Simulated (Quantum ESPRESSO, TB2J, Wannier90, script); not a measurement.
# TB2J couplings of MnS2 against self-consistent energies, part 2 of 2

How well do couplings taken about one state of MnS2 predict the energy of another order?

Quantum ESPRESSO, Wannier90 and TB2J; PBE with U = 4 eV on Mn, plane waves, collinear spins.

So far. Step 2 (The magnetic state): The run ends ferromagnetic, in the typed pattern.

## 7. Couplings by TB2J, mesh 9×9×9

TB2J builds Green's functions from the two spin models and rotates the on-site exchange splitting of each magnetic atom.

On the command line:

```sh
$ OMP_NUM_THREADS=1 wann2J.py --posfile POSCAR --efermi 6.2756 --kmesh 9 9 9 --elements Mn --prefix_up w_up --prefix_down w_dn --emin -15.8 --nz 60 --rcut 8 --np 1 --output_path TB2J_results > tb2j.out
```

Numbers of over 12 decimals in the logs are rounded to 6 here.

The program printed:

```text
TB2J version 0.9.22
Copyright (C) 2018-2026  TB2J group.
This software is distributed with the 2-Clause BSD License, without any warranty. For more details, see the LICENSE file delivered with this software.
Reading atomic structure from file ./POSCAR.
Reading Wannier90 hamiltonian: spin up.
Reading Wannier90 hamiltonian: spin down.
Starting to calculate exchange.
Using CPU for calculation.
starting to prepare eigenvalues and eigenvectors for 729 k-points...
Finished preparing eigenvalues and eigenvectors.
starting to prepare eigenvalues and eigenvectors for 729 k-points...
Finished preparing eigenvalues and eigenvectors.
A gap is found at -15.096752, set emin to it.
Green's function Calculation started.
All calculation finished. The results are in TB2J_results directory.
```

The first shells (meV; mean, least and largest); the sums below use all pairs:

```
 pair  distance (Å)  pairs    mean   least  largest
Mn-Mn         3.362      6    4.02    3.51     4.28
Mn-Mn         5.823      6   0.965   0.953    0.990
Mn-Mn         6.724      6  0.0324  -0.302    0.200
Mn-Mn         6.811      6  0.0296  0.0267   0.0354
```

## 8. Order with parallel moments +

Each order is converged on its own, with no rigid moments, to test what the couplings predict.

Contents of order.in:

```
&control
  calculation = 'scf', prefix = 'w', outdir = './tmp', pseudo_dir = './pseudo'
/
&system
  ibrav = 0, nat = 3, ntyp = 2
  ecutwfc = 72
  occupations = 'smearing', smearing = 'fd', degauss = 0.003675
  nspin = 2
  starting_magnetization(1) = 0.450
/
&electrons
  conv_thr = 1e-07, mixing_beta = 0.25, mixing_mode = 'local-TF', electron_maxstep = 100
/
CELL_PARAMETERS angstrom
 1.68107910 0.97057147 6.52837684
 -1.68107910 0.97057147 6.52837684
 0.00000000 -1.94114294 6.52837684
ATOMIC_SPECIES
 Mn 1.0 Mn.upf
 S 1.0 S.upf
ATOMIC_POSITIONS crystal
 Mn 0.00000000 0.00000000 0.00000000
 S 0.59992910 0.59992910 0.59992910
 S 0.40007090 0.40007090 0.40007090
K_POINTS automatic
 10 10 10 0 0 0
HUBBARD ortho-atomic
 U Mn-3d 4.0
```

On the command line:

```sh
$ OMP_NUM_THREADS=1 mpirun -n 4 pw.x -nk 4 -in order.in > order.out
```

The program printed:

```text
[excerpt: banner, timings and solver notes left out]
[banner, memory and clock lines left out]
     bravais-lattice index     =            0
     lattice parameter (alat)  =      12.8706  a.u.
     unit-cell volume          =     431.2894 (a.u.)^3
     number of atoms/cell      =            3
     number of atomic types    =            2
     number of electrons       =        27.00
[...]
ewald contribution        =    -102.80445714 Ry
     Hubbard energy            =       0.14393074 Ry
     total magnetization       =     3.00 Bohr mag/cell
     absolute magnetization    =     4.45 Bohr mag/cell
     convergence has been achieved in  12 iterations
     XML data file, charge density, pseudopotentials, collected wavefunctions
                                        0.00s GPU  (    2719 calls)
     Hubbard U routines
     Hubbard U routines
[key lines of the parts left out:]
!    total energy              =    -261.92523414 Ry
the Fermi energy is     6.1640 ev
```

It took 3.4 min on 4 MPI ranks; 14 min of CPU time.

The typed signs were kept, and the largest moment is 3.44 μB.

## 9. Order antiferro q=(0,0,1/2) +−

The next order is run with the same settings on a mesh of roughly like spacing.

Contents of order.in:

```
&control
  calculation = 'scf', prefix = 'w', outdir = './tmp', pseudo_dir = './pseudo'
/
&system
  ibrav = 0, nat = 6, ntyp = 3
  ecutwfc = 72
  occupations = 'smearing', smearing = 'fd', degauss = 0.003675
  nspin = 2
  starting_magnetization(1) = 0.450
  starting_magnetization(2) = -0.450
/
&electrons
  conv_thr = 1e-07, mixing_beta = 0.25, mixing_mode = 'local-TF', electron_maxstep = 100
/
CELL_PARAMETERS angstrom
 1.68107910 0.97057147 6.52837684
 -1.68107910 0.97057147 6.52837684
 0.00000000 -3.88228587 13.05675368
ATOMIC_SPECIES
 Mn1 1.0 Mn.upf
 Mn2 1.0 Mn.upf
 S 1.0 S.upf
ATOMIC_POSITIONS crystal
 Mn1 0.00000000 0.00000000 0.00000000
 Mn2 0.00000000 0.00000000 0.50000000
 S 0.59992910 0.59992910 0.29996455
 S 0.59992910 0.59992910 0.79996455
 S 0.40007090 0.40007090 0.20003545
 S 0.40007090 0.40007090 0.70003545
K_POINTS automatic
 10 10 5 0 0 0
HUBBARD ortho-atomic
 U Mn1-3d 4.0
 U Mn2-3d 4.0
```

The program printed:

```text
[excerpt: banner, timings and solver notes left out]
[banner, memory and clock lines left out]
     bravais-lattice index     =            0
     lattice parameter (alat)  =      12.8706  a.u.
     unit-cell volume          =     862.5787 (a.u.)^3
     number of atoms/cell      =            6
     number of atomic types    =            3
     number of electrons       =        54.00
[...]
ewald contribution        =    -205.60891423 Ry
     Hubbard energy            =       0.29765889 Ry
     total magnetization       =    -0.00 Bohr mag/cell
     absolute magnetization    =     8.37 Bohr mag/cell
     convergence has been achieved in  15 iterations
     XML data file, charge density, pseudopotentials, collected wavefunctions
                                        0.00s GPU  (    6099 calls)
     Hubbard U routines
     Hubbard U routines
[key lines of the parts left out:]
!    total energy              =    -523.83760201 Ry
the Fermi energy is     6.0238 ev
```

Elapsed: 22 min, on 4 MPI ranks.

The typed signs were kept, and the largest moment is 3.35 μB.

## 10. Prediction against energy

With E = −Σ J e·e over ordered pairs, the couplings give each order's energy by summing J times the product of the signs. Wavevectors q are fractions of the reciprocal vectors of the primitive cell. Both columns are counted from the first order, in meV a magnetic atom.

```
                   order  largest moment (μB)  self-consistent  from the couplings
                 ferro +                 3.44              0.0                 0.0
antiferro q=(0,0,1/2) +−                 3.35             87.5                42.5
```

## 11. What came out

```json
{"energy of antiferro q=(0,0,1/2) +− above the first order": "87.5 meV self-consistent, 42.5 meV from the couplings"}
```

**Reading.** For antiferro q=(0,0,1/2) +− the couplings predict 42.5 meV and the self-consistent runs give 87.5 meV, a ratio of 0.49. Of the orders run, ferro + lies lowest. The couplings were taken on one mesh alone. Bonds that symmetry makes equal differ by up to 18 % of the largest coupling, so the Wannier model or TB2J's handling of it breaks the symmetry, and the couplings are unreliable; the predicted energies can change with the choice among symmetry-equal directions of an order. The couplings reach to 7.6 Å, describe small rotations about one state, and rest on the on-site splitting alone; TB2J also has known faults with misplaced Wannier centres. Other orders than these were not tried. The cell comes from a database of computed structures and need not be a phase that has been made.

[Logs and program files are shortened in this print: banners, set-up blocks, solver, clock and traceback lines can be left out without a mark of their own.]

[Logs are printed without paths, hosts, clocks, repeated set-up lines and the standing remarks that a program may print on its own settings, such as how far it seeks lower states.]

[Hosts, paths, dates, database ids (printed as entryN), source tags and the programs' standing remarks are cut or masked in the printed files.]

[Where a cell is said to come from a database of computed structures, the database is the Materials Project.]

[Lattice constants of own cells that a recipe calls measured were typed without a cited source.]

[This study's Quantum ESPRESSO runs used version 7.5.]
